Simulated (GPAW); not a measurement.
**Se K-edge XANES of MgSe (Fm-3m)**

Aim: the near-edge shape at the Se K edge of MgSe (Fm-3m), and what the core hole does to it.

Method: X-ray absorption from dipole matrix elements to empty bands, plane-wave PAW PBE, in GPAW 26.7.0.

The database entry behind the starting cell differs from later determinations by our own check (0.1 to 0.3 % short, probably kX units), so it need not match the best structure at ambient conditions.

## 1. Set-up

The structure is cubic, space group Fm-3m (No. 225). The conventional cell has a = 5.451 Å, b = 5.451 Å, c = 5.451 Å, α = 90.00°, β = 90.00°, γ = 90.00°. Nearest to Se lie 6 Mg at 2.73 Å. Nearest to Mg lie 6 Se at 2.73 Å. Farther neighbours and most contacts between anions are not listed.

As a file:

```cif
data_structure
_symmetry_space_group_name_H-M 'P 1'
_symmetry_Int_Tables_number 1
_cell_length_a 3.8544
_cell_length_b 3.8544
_cell_length_c 3.8544
_cell_angle_alpha 60.000
_cell_angle_beta 60.000
_cell_angle_gamma 60.000
_cell_volume 40.49
loop_
_atom_site_label
_atom_site_type_symbol
_atom_site_fract_x
_atom_site_fract_y
_atom_site_fract_z
_atom_site_occupancy
Se1 Se 0.50000 0.50000 0.50000 1
Mg2 Mg 0.00000 0.00000 0.00000 1
```

## 2. Ground state of the crystal

The ground state comes first: it tells whether the system has a gap, which decides how the excited electron is treated.

scf.py

```python
import numpy as np
from ase import Atoms
from ase.parallel import parprint, paropen
from gpaw import GPAW, PW, FermiDirac, Mixer, MixerDif, setup_paths
from gpaw.test import gen
setup_paths.insert(0, '.')
gen('Se', name='nch1s', xcname='PBE', corehole=(1, 0, 0), write_xml=True)
from gpaw.mpi import world
world.barrier()

atoms = Atoms('SeMg',
    cell=[[0, 2.7255, 2.7255],
     [2.7255, 0, 2.7255],
     [2.7255, 2.7255, 0]],
    scaled_positions=[[0.5, 0.5, 0.5],
     [0, 0, 0]],
    pbc=True)
atoms.calc = calc = GPAW(legacy_gpaw=True, mode=PW(430), xc='PBE', setups={0: 'nch1s'},
    kpts={'size': (8, 8, 8), 'gamma': True}, occupations=FermiDirac(0.05),
    charge=0, mixer=Mixer(0.1, 5, 50), maxiter=150,
    convergence={'density': 0.0001}, txt='scf.txt')
energy = atoms.get_potential_energy() + calc.get_reference_energy()
ef = calc.get_fermi_level()
out = dict(energy=energy, fermi=ef, forces=atoms.get_forces().tolist())
parprint(f'all-electron energy {energy:.4f} eV, Fermi level {ef:.4f} eV')
ev = np.array([[calc.get_eigenvalues(k, s) for k in range(len(calc.get_ibz_k_points()))] for s in range(calc.get_number_of_spins())])
out['homo'], out['lumo'], out['counts'] = ev[ev < ef].max(), ev[ev > ef].min(), sorted(set((ev < ef).sum((0, 2)).tolist()))
out['filled'] = (ev[:, 0] < ef).sum(1).tolist()
import json
with paropen('out.json', 'w') as f:
    json.dump(out, f)
```

Started as:

```
OMP_NUM_THREADS=1 mpirun -n 4 gpaw python scf.py
```

Numbers of over 12 decimals in the logs are rounded to 6 here.

Log:

```text
Input parameters:
  convergence: {density: 0.0001}
  kpts: {gamma: True,
         size: (8, 8, 8)}
  maxiter: 150
  mixer: {backend: pulay,
          beta: 0.1,
          method: separate,
          nmaxold: 5,
          weight: 50}
  mode: {ecut: 430.0,
         name: pw}
  occupations: {fixmagmom: False,
                name: fermi-dirac,
                width: 0.05}
  setups: {0: nch1s}
  xc: PBE

Initialize ...

[... PAW data sets ...]

Reference energy: -71553.177865  # eV

Spin-paired calculation

[... convergence settings ...]
Symmetries present (total): 48
  [... symmetry matrices ...]

512 k-points: 8 x 8 x 8 Monkhorst-Pack grid + [1/16,1/16,1/16]
29 k-points in the irreducible part of the Brillouin zone
       k-points in crystal coordinates                weights
   0:     0.00000000    0.00000000    0.00000000          1/512
   1:     0.12500000    0.12500000    0.00000000          6/512
   2:     0.12500000    0.12500000    0.12500000          8/512
   3:     0.25000000    0.12500000    0.12500000         12/512
   4:     0.25000000    0.25000000    0.00000000          6/512
   5:     0.25000000    0.25000000    0.12500000         24/512
   6:     0.25000000    0.25000000    0.25000000          8/512
   7:     0.37500000    0.25000000   -0.37500000         24/512
   8:     0.37500000    0.25000000    0.12500000         24/512
   9:     0.37500000    0.25000000    0.25000000         24/512
          ...
  28:     0.50000000    0.50000000    0.50000000          4/512

Wave functions: Plane wave expansion
  Cutoff energy: 430.000 eV
  Number of coefficients (min, max): 790, 869
  Pulay-stress correction: 0.000000 eV/Ang^3 (de/decut=0.000000)
  Using FFTW library
  Wavefunction extrapolation:
    Improved wavefunction reuse through dual PAW basis

Occupation numbers: Fermi-Dirac:
  width: 0.0500  # eV

Eigensolver
   Davidson(niter=2)

Densities:
  Coarse grid: 20*20*20 grid
  Fine grid: 40*40*40 grid
  Total Charge: 0.000000

Density mixing:
  Method: separate
  Backend: pulay
  Linear mixing parameter: 0.1
  old densities: 5
  Width of damping distribution: 1.1
  Damping of long wavelength oscillations: 50

[... Hamiltonian set-up ...]
Number of atoms: 2
Number of atomic orbitals: 12
Number of bands in calculation: 12
Number of valence electrons: 16
Bands to converge: occupied

... initialized

Initializing position-dependent things.

Density initialized from atomic densities
Creating initial wave functions:
  12 bands from LCAO basis set

                Se

       Mg

Atomic positions and initial magnetic moments

Positions:
   0 Se     2.725500    2.725500    2.725500    ( 0.0000,  0.0000,  0.0000)
   1 Mg     0.000000    0.000000    0.000000    ( 0.0000,  0.0000,  0.0000)

Unit cell:
           periodic     x           y           z      points  spacing
  1. axis:    yes    0.000000    2.725500    2.725500    20     0.1574
  2. axis:    yes    2.725500    0.000000    2.725500    20     0.1574
  3. axis:    yes    2.725500    2.725500    0.000000    20     0.1574

  Lengths:   3.854439   3.854439   3.854439
  Angles:   60.000000  60.000000  60.000000

Effective grid spacing dv^(1/3) = 0.1717

iter:   1    -7.751407
iter:   2    -7.680584   -0.82  -1.18
iter:   3    -7.539899   -1.13  -1.25
iter:   4    -7.548195   -1.80  -1.67
iter:   5    -7.549120   -2.54  -1.91
iter:   6    -7.549050c  -3.22  -2.77
iter:   7    -7.548958c  -4.31  -2.89
iter:   8    -7.548856c  -5.13  -3.26
iter:   9    -7.548863c  -6.18  -3.62
iter:  10    -7.548858c  -6.40  -4.11c
iter:  11    -7.548858c  -7.60c -4.83c

Converged after 11 iterations.

Dipole moment: (0.000000, 0.000000, 0.000000) |e|*Ang

Energy contributions relative to reference atoms: (reference = -71553.177865)

Kinetic:        +10.750067
Potential:       -8.905595
External:        +0.000000
XC:              -9.300437
Entropy (-ST):   -0.000000
Local:           -0.092893
SIC:             +0.000000
--------------------------
Free energy:     -7.548858
Extrapolated:    -7.548858

Showing only first 2 kpts
 Kpt  Band  Eigenvalues  Occupancy
  0     6      4.95794    2.00000
  0     7      4.95794    2.00000
  0     8      7.57945    0.00000
  0     9     12.38661    0.00000

  1     6      4.60514    2.00000
  1     7      4.60514    2.00000
  1     8      8.94826    0.00000
  1     9     12.56971    0.00000

Fermi level: 5.89819

Gap: 1.822 eV
Transition (v -> c):
  (s=0, k=0, n=7, [0.00, 0.00, 0.00]) -> (s=0, k=24, n=8, [0.50, 0.50, 0.00])
Direct/indirect transitions are different
Direct gap: 2.622 eV
Transition at: (s=0, k=0, n=7, [0.00, 0.00, 0.00])

Forces in eV/Ang:
  0 Se   -0.00000    0.00000    0.00000
  1 Mg    0.00000    0.00000    0.00000
Scalar-relativistic atomic PBE calculation for Se (Selenium, Z=34)
Core hole in 1s state (1s occupation: 2.0)
600 radial gridpoints.
|------------------------------------------------|
|------------------------------------------------|
[... the atom generator's iteration count ...]

Energy contributions:
-------------------------
Kinetic:    +2477.789467
XC:           -87.790224
Potential:  -4819.259293
-------------------------
Total:      -2429.260050

state      eigenvalue         ekin         rmax
-----------------------------------------------
1s^2.0 :  -459.242753   587.200225        0.029
2s^2.0 :   -59.035804   114.329805        0.165
2p^6.0 :   -51.951958   111.151680        0.132
3s^2.0 :    -7.842399    26.895981        0.502
3p^6.0 :    -5.622421    24.303443        0.500
3d^10.0:    -1.952373    19.200755        0.453
4s^2.0 :    -0.634914     3.625453        1.511
4p^4.0 :    -0.239319     2.237064        1.809
-----------------------------------------------
(units: Bohr and Hartree)

Generating PAW setup
Kinetic energy of the core from tauc = 2492.234148
Cutoffs:
rc(s)=1.600
rc(p)=1.900
rc(d)=1.600
rc(vbar)=1.440
rc(comp)=1.600
rc(nct)=1.900

Kinetic energy of the core states: 2461.590304
Charge: 0.0
Core electrons: 28.0
Valence electrons: 6.0
Pseudo-core charge: 1.078259
Shape function alpha=3.906
Pseudo-electron charge 7.368440
state    eigenvalue         norm
--------------------------------
4s(2) :    -0.634914     1.091049
*s    :     0.365086
4p(4) :    -0.239319     1.027021
*p    :     0.760681
*d    :     0.000000
--------------------------------

Diagonalizing with gridspacing h=0.050

state   all-electron     PAW
-------------------------------
4s:      -0.634914    -0.635422
4p:      -0.239319    -0.239692
*d:                    0.039336
*f:                    0.072876
-------------------------------
all-electron energy -71560.7267 eV, Fermi level 5.8982 eV
```

The job ended after 5.7 s (4 MPI ranks of Arm Neoverse V1, shared host; peak memory 0.15 GiB; 22 s of CPU time).

The mesh shows a gap of 1.82 eV, so the hole is first treated in a charged cell, without the excited electron.

## 3. Spectrum without a core hole, Se atom 1

This cheap baseline ignores the attraction of the hole: it shows the absorber's empty states as they are in the ground state. The data set with a hole of occupation 0 only carries the core orbital.

The absorber has 6 Mg at 2.73 Å (octahedral, site symmetry m-3m).

xas.py

```python
import numpy as np
from ase import Atoms
from ase.parallel import parprint, paropen
from gpaw import GPAW, PW, FermiDirac, Mixer, MixerDif, setup_paths
from gpaw.test import gen
setup_paths.insert(0, '.')
gen('Se', name='nch1s', xcname='PBE', corehole=(1, 0, 0), write_xml=True)
from gpaw.mpi import world
world.barrier()

atoms = Atoms('SeMg',
    cell=[[0, 2.7255, 2.7255],
     [2.7255, 0, 2.7255],
     [2.7255, 2.7255, 0]],
    scaled_positions=[[0.5, 0.5, 0.5],
     [0, 0, 0]],
    pbc=True)
atoms.calc = calc = GPAW(legacy_gpaw=True, mode=PW(430), xc='PBE', setups={0: 'nch1s'},
    kpts={'size': (8, 8, 8), 'gamma': True}, occupations=FermiDirac(0.02),
    charge=0, mixer=Mixer(0.1, 5, 50), maxiter=150,
    convergence={'density': 0.0001}, txt='scf.txt')
energy = atoms.get_potential_energy() + calc.get_reference_energy()
ef = calc.get_fermi_level()
out = dict(energy=energy, fermi=ef, forces=atoms.get_forces().tolist())
parprint(f'all-electron energy {energy:.4f} eV, Fermi level {ef:.4f} eV')
ev = np.array([[calc.get_eigenvalues(k, s) for k in range(len(calc.get_ibz_k_points()))] for s in range(calc.get_number_of_spins())])
out['homo'], out['lumo'], out['counts'] = ev[ev < ef].max(), ev[ev > ef].min(), sorted(set((ev < ef).sum((0, 2)).tolist()))
out['filled'] = (ev[:, 0] < ef).sum(1).tolist()

from ase.units import Ha
from gpaw.xas import dipole_matrix_elements
nb = int(calc.get_number_of_electrons() / 2) + 27
top = nb
nscf = calc.fixed_density(kpts={'size': (6, 6, 6), 'gamma': True},
    convergence={'eigenstates': 1.0}, txt='nscf.txt')
nscf.diagonalize_full_hamiltonian(nbands=nb)
cell = atoms.cell.array
ops = [cell.T @ U.T @ np.linalg.inv(cell.T) for U in nscf.wfs.kd.symmetry.op_scc]
filled = [8]  # bands filled in the ground state, by spin
E = np.arange(-25, 34, 0.1)
fwhm = np.interp(E, [4, 25], [2.33, 3.5])
Y, X, zero, highest = 0, 0, 1e9, 1e9
for spin in range(nscf.get_number_of_spins()):
    wfs = nscf.wfs
    A = dipole_matrix_elements(wfs.setups[0])
    eps = np.zeros((wfs.kd.nibzkpts, nb))
    d = np.zeros((3, A.shape[1], wfs.kd.nibzkpts, nb), complex)
    for kpt in wfs.kpt_u:
        if kpt.s == spin and 0 in kpt.P_ani:
            eps[kpt.k] = kpt.eps_n * Ha
            d[:, :, kpt.k] = (kpt.weight * wfs.nspins / 2) ** 0.5 * np.inner(A, kpt.P_ani[0])
    world.sum(eps)
    world.sum(d)
    T = np.einsum('amkn,bmkn->abkn', d, d.conj()).real
    T = sum(np.einsum('ai,ijkn,bj->abkn', R, T, R) for R in ops) / len(ops)
    empty = np.ones_like(eps, bool) & (np.arange(nb) >= filled[spin])
    zero, highest = min(zero, eps[empty].min()), min(highest, eps[:, top - 1].min())
    lines = [(eps, T, empty)] if spin == 0 else lines + [(eps, T, empty)]
for eps, T, empty in lines:
    f = np.einsum('aakn->akn', T).reshape(3, -1)
    x = eps.ravel() - zero
    w = np.interp(x, E, fwhm) / 2.35482
    g = np.exp(-0.5 * ((E[:, None] - x) / w) ** 2) / (w * (2 * np.pi) ** 0.5)
    Y = Y + (f * empty.ravel()) @ g.T
    X = X + (f * ~empty.ravel()) @ g.T
out.update(E=E.round(2).tolist(), xas=Y.tolist(), xes=X.tolist(), zero=zero, valid=highest - zero, nk=len(eps), nb=nb)
for i in range(0, len(E), 10):
    parprint(f'{E[i]:7.2f}', *(f'{v:10.3e}' for v in Y[:, i]))
import json
with paropen('out.json', 'w') as f:
    json.dump(out, f)
```

Started as:

```
OMP_NUM_THREADS=1 mpirun -n 4 gpaw python xas.py
```

Log:

```text
Input parameters:
  convergence: {density: 0.0001}
  kpts: {gamma: True,
         size: (8, 8, 8)}
  maxiter: 150
  mixer: {backend: pulay,
          beta: 0.1,
          method: separate,
          nmaxold: 5,
          weight: 50}
  mode: {ecut: 430.0,
         name: pw}
  occupations: {fixmagmom: False,
                name: fermi-dirac,
                width: 0.02}
  setups: {0: nch1s}
  xc: PBE

Initialize ...

[...]
*p    :     0.760681
*d    :     0.000000
--------------------------------

Diagonalizing with gridspacing h=0.050

state   all-electron     PAW
-------------------------------
4s:      -0.634914    -0.635422
4p:      -0.239319    -0.239692
*d:                    0.039336
*f:                    0.072876
-------------------------------
all-electron energy -71560.7267 eV, Fermi level 5.5824 eV
[...]
32.00  7.448e-08  7.448e-08  7.448e-08
  33.00  6.987e-08  6.987e-08  6.987e-08
[key lines of the parts left out:]
Converged after 11 iterations.
Dipole moment: (0.000000, 0.000000, 0.000000) |e|*Ang
Free energy:     -7.548858
Fermi level: 5.58240
```

Wall time 12 s (4 MPI ranks); peak memory 0.25 GiB.

The Se K spectrum, Se atom 1, no core hole (energy from the lowest empty level; intensity scaled to a mean of 1 over the first 20 eV):

| E (eV) | intensity |
| --- | --- |
| -2.0 | 0.00 |
| -1.0 | 0.01 |
| 0.0 | 0.04 |
| 1.0 | 0.17 |
| 2.0 | 0.45 |
| 3.0 | 0.76 |
| 4.0 | 0.97 |
| 5.0 | 1.09 |
| 6.0 | 1.41 |
| 7.0 | 1.78 |
| 8.0 | 1.63 |
| 9.0 | 1.33 |
| 10.0 | 1.22 |
| 11.0 | 1.08 |
| 12.0 | 0.86 |
| 13.0 | 0.71 |
| 14.0 | 0.63 |
| 15.0 | 0.75 |
| 16.0 | 1.11 |
| 17.0 | 1.36 |
| 18.0 | 1.25 |
| 19.0 | 0.92 |
| 20.0 | 0.71 |
| 21.0 | 0.69 |
| 22.0 | 0.78 |
| 23.0 | 0.81 |
| 24.0 | 0.74 |
| 25.0 | 0.63 |
| 26.0 | 0.59 |
| 27.0 | 0.67 |
| 28.0 | 0.81 |
| 29.0 | 0.91 |
| 30.0 | 0.94 |
| 31.0 | 0.86 |

Main maxima below 30 eV (height): 7.2 eV (1.80), 17.2 eV (1.37), 22.8 eV (0.81) and 29.8 eV (0.94). A K edge sees empty p states on the absorber.

The same matrix elements for filled bands give the Se K emission of Se atom 1 (ground-state approximation; energy from the lowest empty level, largest value 1):

| E (eV) | emission |
| --- | --- |
| -24.00 | 0.00 |
| -23.25 | 0.00 |
| -22.50 | 0.00 |
| -21.75 | 0.00 |
| -21.00 | 0.00 |
| -20.25 | 0.00 |
| -19.50 | 0.00 |
| -18.75 | 0.00 |
| -18.00 | 0.00 |
| -17.25 | 0.00 |
| -16.50 | 0.00 |
| -15.75 | 0.00 |
| -15.00 | 0.00 |
| -14.25 | 0.00 |
| -13.50 | 0.00 |
| -12.75 | 0.00 |
| -12.00 | 0.00 |
| -11.25 | 0.00 |
| -10.50 | 0.00 |
| -9.75 | 0.00 |
| -9.00 | 0.00 |
| -8.25 | 0.02 |
| -7.50 | 0.09 |
| -6.75 | 0.23 |
| -6.00 | 0.41 |
| -5.25 | 0.56 |
| -4.50 | 0.73 |
| -3.75 | 0.93 |
| -3.00 | 0.99 |
| -2.25 | 0.78 |
| -1.50 | 0.42 |
| -0.75 | 0.15 |
| 0.00 | 0.03 |
| 0.75 | 0.00 |
| 1.50 | 0.00 |
| 2.25 | 0.00 |
| 3.00 | 0.00 |

Emission maxima: -3.2 eV (1.00).

## 4. Reference energy of the supercell

The photon energy needs a difference of total energies, so the cell and mesh of the coming hole run are first run without a hole.

scf.py, as its differences from that of step 2:

```diff
@@ -10,11 +10,21 @@
 
-atoms = Atoms('SeMg',
-    cell=[[0, 2.7255, 2.7255],
-     [2.7255, 0, 2.7255],
-     [2.7255, 2.7255, 0]],
-    scaled_positions=[[0.5, 0.5, 0.5],
-     [0, 0, 0]],
+atoms = Atoms('Se6Mg6',
+    cell=[[2.7255, 2.7255, -5.451],
+     [2.7255, 5.451, 2.7255],
+     [5.451, -2.7255, -2.7255]],
+    scaled_positions=[[0.75, 0.75, 0.25],
+     [0.91666667, 0.25, 0.41666667],
+     [0.08333333, 0.75, 0.58333333],
+     [0.25, 0.25, 0.75],
+     [0.41666667, 0.75, 0.91666667],
+     [0.58333333, 0.25, 0.08333333],
+     [0, 0, 0],
+     [0.16666667, 0.5, 0.16666667],
+     [0.33333333, 0, 0.33333333],
+     [0.5, 0.5, 0.5],
+     [0.66666667, 0, 0.66666667],
+     [0.83333333, 0.5, 0.83333333]],
     pbc=True)
 atoms.calc = calc = GPAW(legacy_gpaw=True, mode=PW(430), xc='PBE', setups={0: 'nch1s'},
-    kpts={'size': (8, 8, 8), 'gamma': True}, occupations=FermiDirac(0.05),
+    kpts={'size': (3, 3, 3), 'gamma': True}, occupations=FermiDirac(0.02),
     charge=0, mixer=Mixer(0.1, 5, 50), maxiter=150,
```

Started as:

```
OMP_NUM_THREADS=1 mpirun -n 4 gpaw python scf.py
```

Log:

```text
Input parameters:
  convergence: {density: 0.0001}
  kpts: {gamma: True,
         size: (3, 3, 3)}
  maxiter: 150
  mixer: {backend: pulay,
          beta: 0.1,
          method: separate,
          nmaxold: 5,
          weight: 50}
  mode: {ecut: 430.0,
         name: pw}
  occupations: {fixmagmom: False,
                name: fermi-dirac,
                width: 0.02}
  setups: {0: nch1s}
  xc: PBE

Initialize ...

[...]
4s(2) :    -0.634914     1.091049
*s    :     0.365086
4p(4) :    -0.239319     1.027021
*p    :     0.760681
*d    :     0.000000
--------------------------------

Diagonalizing with gridspacing h=0.050

state   all-electron     PAW
-------------------------------
4s:      -0.634914    -0.635422
4p:      -0.239319    -0.239692
*d:                    0.039336
*f:                    0.072876
-------------------------------
all-electron energy -429364.3458 eV, Fermi level 5.7724 eV
[key lines of the parts left out:]
Converged after 13 iterations.
Dipole moment: (-0.000000, 0.000000, -0.000000) |e|*Ang
Free energy:    -45.282805
Fermi level: 5.77238
```

Wall time 21 s (4 MPI ranks); peak memory 0.23 GiB.

Reference energy: -429364.346 eV with the cores included.

(Part 1 of 2 ends here.)

[Banner, clock and machine lines of the logs are left out without a mark of their own.]

[Logs are printed without paths, hosts, clocks, repeated set-up lines and the standing remarks that a program may print on its own settings, such as how far it seeks lower states.]

[Hosts, paths, dates, database ids (printed as entryN), source tags and the programs' standing remarks are cut or masked in the printed files.]

[Lists of maxima count a maximum above −3 eV only where it reaches 4 % of the highest in the window and stands out from its surroundings by 2 % of it (1.5 % where it reaches 55 %); shoulders and weaker maxima are passed over, and of the rest the first, up to two pre-edge ones and the few strongest are named.]
